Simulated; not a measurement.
# The (110) face of fcc Pd (8-atom slab): surface electronic structure, part 2 of 4

Aim: the bands that angle-resolved photoemission would see on the (110) face of fcc Pd (8-atom slab), and the vacuum level.

DFT, PBE, plane-wave PAW, default files, scalar-relativistic (the session's first sound run).

So far, work function, upper face (eV): step 3 (relaxing the atoms) 4.77.

### 4. Layer-resolved bands, DOS and potential

The main run: bands along the zone's path, each state's share in the top and middle regions, the DOS and the planar potential.

The input, input.yaml:

```yaml
crystal:
  lattice:
    - [3.893, 0.0, 0.0]
    - [0.0, 2.7527666992, 0.0]
    - [0.0, 0.0, 23.6346834471]
  atoms:
    - { symbol: Pd, position: [1.0, 0.0, 0.7058062962] }
    - { symbol: Pd, position: [0.5, 0.5, 0.6505229055] }
    - { symbol: Pd, position: [1.0, 0.0, 0.5894327341] }
    - { symbol: Pd, position: [0.5, 0.5, 0.529117871] }
    - { symbol: Pd, position: [1.0, 0.0, 0.470882129] }
    - { symbol: Pd, position: [0.5, 0.5, 0.4105672659] }
    - { symbol: Pd, position: [1.0, 0.0, 0.3494770945] }
    - { symbol: Pd, position: [0.5, 0.5, 0.2941937038] }
kpoints:
  mp_grid: { grid: [10, 14, 1] }
scf:
  occupations: { method: fermi_dirac, width: 0.05 }
  n_extra_bands: 9
hamiltonian:
  xc: pbe
  pseudopotentials: { kind: paw }
output:
  forces: true
  write_potential: true
  volumetric_format: []
  dos:
    projected: true
    de: 0.05
    e_range: [-30, 12]
    method: { smearing: { sigma: 0.15, scheme: gaussian } }
  eigenstates:
    kpoints:
      - [0.5, 0.0, 0.0]
      - [0.45, 0.0, 0.0]
      - [0.4, 0.0, 0.0]
      - [0.35, 0.0, 0.0]
      - [0.3, 0.0, 0.0]
      - [0.25, 0.0, 0.0]
      # [... 40 more points ...]
      - [0.5, 0.07142857, 0.0]
      - [0.5, 0.03571429, 0.0]
    e_range: [-8.0, 4.0]
    unfold:
      supercell_matrix: [[1, 0, 0], [0, 1, 0], [0, 0, 1]]
      layers:
        axis: 3
        edges: [0.124951, 0.380023, 0.41417, 0.58583, 0.619977, 0.875049]
```

Started as:

```console
dft run input.yaml --threads 8 --pin off --max-ram 20480MiB --backend cpu --events-out ev --progress --plain --runs-dir out
```

Numbers of over 12 decimals in the logs are rounded to 6 here.

What it wrote:

```text
[...]
Crystal: 8 atoms, lattice volume = 253.282 Å³
Basis set: ecut = 420 eV, 4959 PW (Γ), exchange–correlation on 54×40×320 points (8 copies of the dense FFT grid, shifted against one another)
Bands: 81, of which v1, the nominal top of the filled ones, is band 72 counted from 1 (71 counted from 0)
Symmetry: 8 space group operations
[...]
k-points: 48 of 140
[...]
SCF iter   1: F=—  HF=-55780.734265 eV  |F-HF|=—  |Δ(HF+E_count)|=         —  Δρ=1.35e-2  dr2=3.98e0  ethr=1.77e-3  ⟨swp⟩=6.7  Hψ=14623  notcnv=0  defer=10
[...]
SCF iter  11: F=-55780.687446 eV  HF=-55780.687446 eV  |F-HF|=1.99e-8  |Δ(HF+E_count)|=   4.18e-8  Δρ=3.58e-6  dr2=6.46e-8  ethr=6.94e-11  ⟨swp⟩=10.0  Hψ=25757  notcnv=0
SCF 1 converged in 11 iterations: F = -55780.687446 eV  dr2 = 6.46e-8
[...]
SCF converged after 11 iterations
Free energy (F): -55780.687446 eV
[...]
Internal energy: -55780.525755 eV  (E = F + TS)
E sigma→0 (E₀):  -55780.606601 eV
Entropy (-TS):   -0.161691 eV (-20.211 meV/atom)
Fermi energy:    6.663778 eV
[...]
--- Forces (eV/Å), atoms counted from 1 ---
  atom   1  Pd     0.00000000     0.00000000    -0.00189734
  atom   2  Pd     0.00000000     0.00000000     0.01768230
  atom   3  Pd    -0.00000000     0.00000000    -0.01722467
  atom   4  Pd     0.00000000     0.00000000     0.15371755
  atom   5  Pd     0.00000000     0.00000000    -0.15371755
  atom   6  Pd    -0.00000000     0.00000000     0.01722467
  atom   7  Pd     0.00000000     0.00000000    -0.01768230
  atom   8  Pd     0.00000000     0.00000000     0.00189734
  max |Σ_I F_I| component: 9.54e-18 eV/Å
--- Band table (eV; the first three rows and the last of 48) ---
  k-point 0: bands = [... 68 lower, 6.0742, 6.2865, 6.4663, 6.5405, 6.5962, 6.7955, 6.8571, 6.9162, ... 5 higher]
  k-point 1: bands = [... 68 lower, 6.1233, 6.2268, 6.4237, 6.4675, 6.5778, 6.7369, 6.8992, 6.9149, ... 5 higher]
  k-point 2: bands = [... 68 lower, 6.0703, 6.1256, 6.3639, 6.3655, 6.4242, 6.8163, 6.9360, 7.0626, ... 5 higher]
  k-point 47: bands = [... 68 lower, 6.7144, 6.7144, 6.8096, 6.8096, 8.5892, 8.5892, 10.2297, 10.2297, ... 5 higher]
```

The job ended after 16 s (8 threads of Arm Neoverse V2, shared host; peak memory 1.5 GiB; 2.1 min of CPU time).

This step gave:

```yaml
free_energy: -55780.6874 eV
energy_at_zero_smearing: -55780.6066 eV
smearing_term_ts: 0.1617 eV
fermi_energy: 6.664 eV
share_of_occupied_states_in_no_projected_shell: 0.0621 of the occupied states in the window
dos_at_the_fermi_level: 19.35 states/eV/cell
work_function_upper_face: 4.770 eV
work_function_lower_face: 4.770 eV
```

A(k,E), total over k along the path and E. Zero: Fermi level.

Ten even steps from '_' (0.1 eV⁻¹) to '@' (11.8 eV⁻¹), each cell a mean:
```
____________________________::==--::..________..__..__..____
____..______________________::......::::....__..........____
..::....________..________....__________....::............__
::..............______....::__________________......::..::::
::::......................::................____..::..::::::
++++++============----==**++++++++++++++++++--......::::==++
@@%%********++****++++##%%%%%%%%%%**++****##%%**==--==++%%@@
++**##**********##%%%%%%####**********++----==##**++++**##++
****####%%%%##%%%%####%%**++++++++++++++++++++****++****++**
######**************##**++==----==++**++++==++++##%%%%######
####%%@@%%##**********++--------==++****++++++++##%%%%%%####
@@%%############**++========--========**##**##%%@@@@%%@@@@@@
========++******##**++++++++++++==--==++##%%%%%%%%@@%%**++==
----::::::----==++****++++++++========++******####**++++==--
--====--====----==++******++++++++++++**++==========++==----
==================--==++**++++++**##**==--::::::::::--==++++
--==--::::::::::......::::--------::......::....______..::--
__....................______________________________________
______....__..__....________________________________________
__________......____________________________________________
____________________________________________________________
____________________________________________________________
```
Columns: k along the path (Å⁻¹) from 0 to 3.90; rows upwards: E (eV) from -7.7 to 2.86.

A(k,E), top over k along the path and E. Zero: Fermi level.

Values in eV⁻¹, 12 rows by 16 columns, each cell a mean:
```
0.19 0.38 0.22 0.15 0.13 0.29 0.18 0.50 0.77 0.53 0.34 0.23 0.49 0.46 0.47 0.13
0.57 0.58 0.39 0.37 0.37 0.22 0.31 0.48 0.18 0.17 0.28 0.42 0.47 0.59 0.58 0.58
1.01 0.70 0.59 0.62 0.61 0.67 0.76 0.73 0.55 0.50 0.54 0.52 0.36 0.61 0.78 1.00
2.71 2.19 2.09 2.02 2.05 2.08 2.56 2.51 2.51 2.17 2.07 2.11 1.79 1.16 1.61 2.64
1.85 2.25 2.30 2.43 2.37 2.29 2.18 1.92 1.98 2.09 1.75 1.70 2.09 2.03 2.18 1.85
2.35 2.54 2.49 2.17 2.00 2.04 1.47 1.13 1.16 1.63 1.85 1.67 1.82 2.76 2.57 2.32
1.90 1.69 1.76 2.00 2.14 1.80 1.63 1.54 1.40 1.29 1.84 2.36 2.70 2.75 2.34 2.00
1.20 1.13 1.11 1.12 1.37 1.84 1.70 1.53 1.56 1.66 1.66 1.52 1.51 1.51 1.48 1.24
1.12 1.13 1.08 1.05 0.91 0.87 1.15 1.31 1.34 1.24 0.90 0.74 0.56 0.44 0.77 1.08
0.26 0.40 0.44 0.43 0.39 0.28 0.17 0.23 0.23 0.16 0.14 0.14 0.11 0.09 0.12 0.22
0.07 0.10 0.19 0.22 0.17 0.08 0.06 0.06 0.06 0.06 0.05 0.05 0.05 0.05 0.05 0.06
0.04 0.04 0.05 0.06 0.05 0.04 0.03 0.03 0.03 0.03 0.03 0.03 0.03 0.03 0.03 0.03
```
Columns: k along the path (Å⁻¹) from 0 to 3.90; rows upwards: E (eV) from -7.7 to 2.86.

A(k,E), middle over k along the path and E. Zero: Fermi level.

Ten even steps from '_' (0.05 eV⁻¹) to '@' (4.39 eV⁻¹), each cell a mean:
```
____________________________::----::..________..__..__..____
____________________________..::::::::::....____........____
__......__________________....__________....::............__
......____________________..__________________..........::..
::....__________..........::..............______......::::::
====------------------==++++++++++++++++====::......::::--==
@@##++++++++++====--==**##########++==++****##++------==**@@
++**##**++++++++**########******++++====----==++++====++**++
++++**######**##%%######**++++++++++================++++++++
******++++**##**********++==----==++**==----==++++****##****
**##%%%%##++++++++****==--::::::--++##**++++==++**##%%##****
@@@@%%%%%%%%####++==------------====++####****##%%@@%%@@@@@@
==++++++++******++==------==++==------==**##%%%%%%@@%%**++==
----::::::--==++##**====++++++==------==**####%%%%**++==----
::--------========**%%##++++====++++++****++++====****++--::
++==++++++============##%%******##@@%%++------------==****++
++++==--------::....::----==++++==::::::::::::..______..--==
....::................______....____________________________
______....______....________________________________________
________..........__________________________________________
____________________________________________________________
____________________________________________________________
```
Columns: k along the path (Å⁻¹) from 0 to 3.90; rows upwards: E (eV) from -7.7 to 2.86.

Peaks of A(k,E) at the labelled points: for each region the eleven nearest the zero at most, each over 6 % of that point's highest, and the highest may be left out; weight and spread sum the levels within three half widths or 0.3 eV, so near peaks share levels. Peaks of the spectral function, the first 40 of 111 rows:

```
point  weight on  E (eV)  A (1/eV)  weight near the peak  rms spread of levels (eV)
    X      total    -4.7     7.399                     6                      0.164
    X      total      -4     5.354                     4                      0.163
    X      total   -3.72     5.364                     4                      0.163
    X      total   -2.72     11.63                    12                      0.241
    X      total   -1.86     9.499                    12                      0.387
    X      total    -1.4     8.463                    10                      0.326
    X      total   -0.18     13.47                    12                      0.194
    X      total    0.44     5.593                     8                      0.246
    X      total    1.24     3.936                     2                          0
    X        top   -4.66     1.515                 1.036                      0.147
    X        top   -4.02     1.748                 1.672                      0.337
    X        top    -2.8     2.427                  2.75                      0.262
    X        top   -2.38       2.5                 3.838                      0.404
    X        top   -1.86     2.563                 3.462                      0.393
    X        top   -1.42     2.402                 2.786                      0.316
    X        top   -0.12     3.767                 3.176                      0.175
    X        top    1.24      1.11                 0.568                          0
    X     middle   -4.96     2.934                 2.846                       0.17
    X     middle   -4.72     3.076                 2.846                       0.17
    X     middle    -3.7     2.095                 1.182                      0.131
    X     middle   -2.68      4.78                 4.407                      0.207
    X     middle   -1.86     3.309                 3.565                      0.364
    X     middle   -1.44     2.591                 3.236                      0.334
    X     middle   -1.04     2.237                 2.704                      0.383
    X     middle   -0.22     4.777                 4.106                      0.186
    X     middle    0.46     1.865                 1.498                      0.242
    X     middle    1.22     1.156                 0.567                          0
    Γ      total   -6.66     1.887                     1                          0
    Γ      total   -5.82     2.159                     1                          0
    Γ      total   -4.72     5.883                     5                      0.251
    Γ      total   -3.88     4.997                     5                       0.33
    Γ      total   -3.18     7.537                     9                      0.341
    Γ      total    -2.6     10.13                    11                      0.294
    Γ      total   -1.34     9.217                    13                      0.375
    Γ      total   -1.02      9.81                    11                      0.298
    Γ      total   -0.12     7.703                     8                      0.272
    Γ      total    1.38     2.046                     1                          0
    Γ        top   -5.82     0.589                 0.298                          0
    Γ        top   -4.72     1.348                 1.151                      0.248
    Γ        top   -4.22     1.139                 1.711                      0.402
```

The DOS has structure finer than the step of the table below, so its rows give means over 0.5 eV, whole bins alone (the curve runs from -8.47 to 2.62 eV). Peaks (eV: height): total -4.17: 15.8, -2.27: 21.7, -0.17: 21.8; Pd 4d -4.17: 15.1, -2.27: 20.6, -0.17: 21.0; Pd 5p* -4.67: 1.33, 0.23: 1.56, 1.82: 2.51, 2.42: 2.17; Pd 5s -4.58: 0.0645.

* holds the states left over by the projection beside any projected weight of its own. Table of DOS by E, zero at the Fermi level; means over each step; values in states/eV/cell:

```
E (eV)   total    Pd 4d  Pd 5p*    Pd 5s
  -7.5       0        0       0        0
  -7.0  0.0135   1.7e-4  0.0134   1.8e-7
  -6.5   0.298  0.00737   0.290   9.5e-6
  -6.0   0.501   0.0419   0.459   9.9e-5
  -5.5    1.03    0.214   0.819   9.8e-4
  -5.0    4.80     3.73    1.04   0.0301
  -4.5    13.4     12.2    1.09   0.0634
  -4.0    14.0     13.3   0.602   0.0412
  -3.5    13.4     12.9   0.491   0.0162
  -3.0    15.9     15.1   0.732  0.00942
  -2.5    19.0     18.1   0.850  0.00766
  -2.0    16.2     15.4   0.816  0.00503
  -1.5    16.7     15.9   0.842  0.00521
  -1.0    16.5     15.6   0.815  0.00512
  -0.5    17.5     16.7   0.791  0.00459
   0.0    17.3     16.2    1.09  0.00524
   0.5    2.93     1.66    1.27  0.00326
   1.0    2.15    0.560    1.58  0.00270
   1.5    2.21    0.384    1.83  0.00186
   2.0    2.27    0.280    1.99  0.00119
```

This run's widths, added to any smearing of the DOS itself: Gaussian 0.15 eV, Lorentzian 0.05 eV plus 0.03 an eV of depth. Table of intensity by binding energy, zero at the Fermi level; values in % of the maximum within 13 eV:

```
binding energy (eV)  21.2 eV  40.8 eV  600 eV  1486.7 eV  8047.8 eV
               -1.0    0.959    0.956   0.959      0.959      0.963
               -0.5     1.99     1.98    1.98       1.99       1.99
                0.0     52.4     51.9    52.4       52.5       52.5
                0.5     86.2     88.4    86.0       85.7       85.7
                1.0     83.0     83.8    82.9       82.8       83.0
                1.5     83.6     85.1    83.4       83.2       83.4
                2.0     76.6     76.9    76.5       76.5       76.7
                2.5     90.8     88.6    91.0       91.3       91.5
                3.0     76.3     75.0    76.4       76.6       76.8
                3.5     65.7     64.4    65.9       66.0       66.2
                4.0     65.6     61.6    66.1       66.5       67.2
                4.5     57.6     52.1    58.1       58.7       60.1
                5.0     20.3     17.8    20.4       20.7       22.0
                5.5     3.96     3.46    3.86       3.97       4.75
                6.0     1.68     1.46    1.61       1.67       2.12
                6.5    0.962    0.832   0.915      0.951       1.24
                7.0    0.597    0.551   0.592      0.600      0.656
                7.5    0.434    0.407   0.433      0.438      0.458
                8.0    0.335    0.316   0.336      0.338      0.351
```

Maxima picked by a test of local sharpness, so broad peaks and shoulders can be missing; peaks within 0.45 eV of a curve's cut are left out. Valence peaks, by row:

```
photon energy (eV)  binding energy (eV)  height (% of the maximum within 13 eV)  main shell  its share (%)
              21.2                 4.15                                   68.77       Pd 4d          99.69
              21.2                 3.15                                    78.1       Pd 4d          99.73
              21.2                  2.3                                   97.62       Pd 4d          99.71
              21.2                  1.5                                   83.78       Pd 4d          99.69
              21.2                 0.95                                   83.73       Pd 4d          99.69
              21.2                  0.2                                     100       Pd 4d          99.76
              40.8                 4.15                                   63.88       Pd 4d          99.97
              40.8                 3.15                                   77.29       Pd 4d          99.98
              40.8                  2.3                                   96.34       Pd 4d          99.98
              40.8                 1.55                                   85.42       Pd 4d          99.98
              40.8                 0.95                                   84.67       Pd 4d          99.98
              40.8                  0.2                                     100       Pd 4d          99.98
               600                 4.15                                    69.3       Pd 4d          99.86
               600                 3.15                                   78.18       Pd 4d          99.89
               600                  2.3                                   97.73       Pd 4d          99.89
               600                  1.5                                   83.56       Pd 4d          99.88
               600                 0.95                                   83.58       Pd 4d          99.88
               600                  0.2                                     100       Pd 4d          99.91
              1487                 4.15                                   69.83       Pd 4d          99.72
              1487                 3.15                                   78.26       Pd 4d          99.79
              1487                  2.3                                   97.88       Pd 4d          99.78
              1487                  1.5                                   83.42       Pd 4d          99.77
              1487                 0.95                                    83.5       Pd 4d          99.77
              1487                  0.2                                     100       Pd 4d          99.82
              8048                  4.2                                   70.74       Pd 4d          97.95
              8048                 3.15                                   78.46       Pd 4d          98.75
              8048                  2.3                                   98.15       Pd 4d          98.74
              8048                  1.5                                   83.55       Pd 4d          98.65
              8048                 0.95                                   83.66       Pd 4d          98.67
              8048                  0.2                                     100       Pd 4d          98.98
```

The planar mean, electrostatic potential oscillates, so the rows of the table below give means over windows of 1.48 Å about each position, cut where the curve ends. Its maxima inside the range that stand out by 2 % of the span (Å: eV): 7.5: -7.74, 9.0: -5.84, 10.5: -6.22, 11.8: -6.88, 13.1: -6.22, 14.6: -5.84, 16.1: -7.74. Its minima: 6.9: -9.96, 8.3: -10.4, 9.7: -10.2, 11.1: -10.3, 12.6: -10.3, 13.9: -10.2, 15.4: -10.4, 16.7: -9.96.

From the Fermi level. The planar mean, electrostatic potential by z; means over each step:

```
z (Å)  planar mean, electrostatic potential (eV)
 0.74                                       4.77
 2.22                                       4.77
 3.70                                       4.76
 5.18                                       4.28
 6.66                                      -5.46
 8.14                                      -8.55
 9.62                                      -7.96
11.10                                      -8.23
12.58                                      -8.21
14.06                                      -7.96
15.54                                      -8.61
17.02                                      -5.11
18.50                                       4.34
19.98                                       4.76
21.46                                       4.77
22.94                                       4.77
```

[end of part 2 of 4]

[Logs are printed without paths, hosts, clocks, repeated set-up lines and the standing remarks that a program may print on its own settings, such as how far it seeks lower states.]

[Hosts, paths, dates, database ids (printed as entryN), source tags and the programs' standing remarks are cut or masked in the printed files.]

[Maps of the electrostatic potential energy from the program leave out the sawtooth potential of an applied field or a dipole correction, so their vacuum need not be flat; work functions include it.]
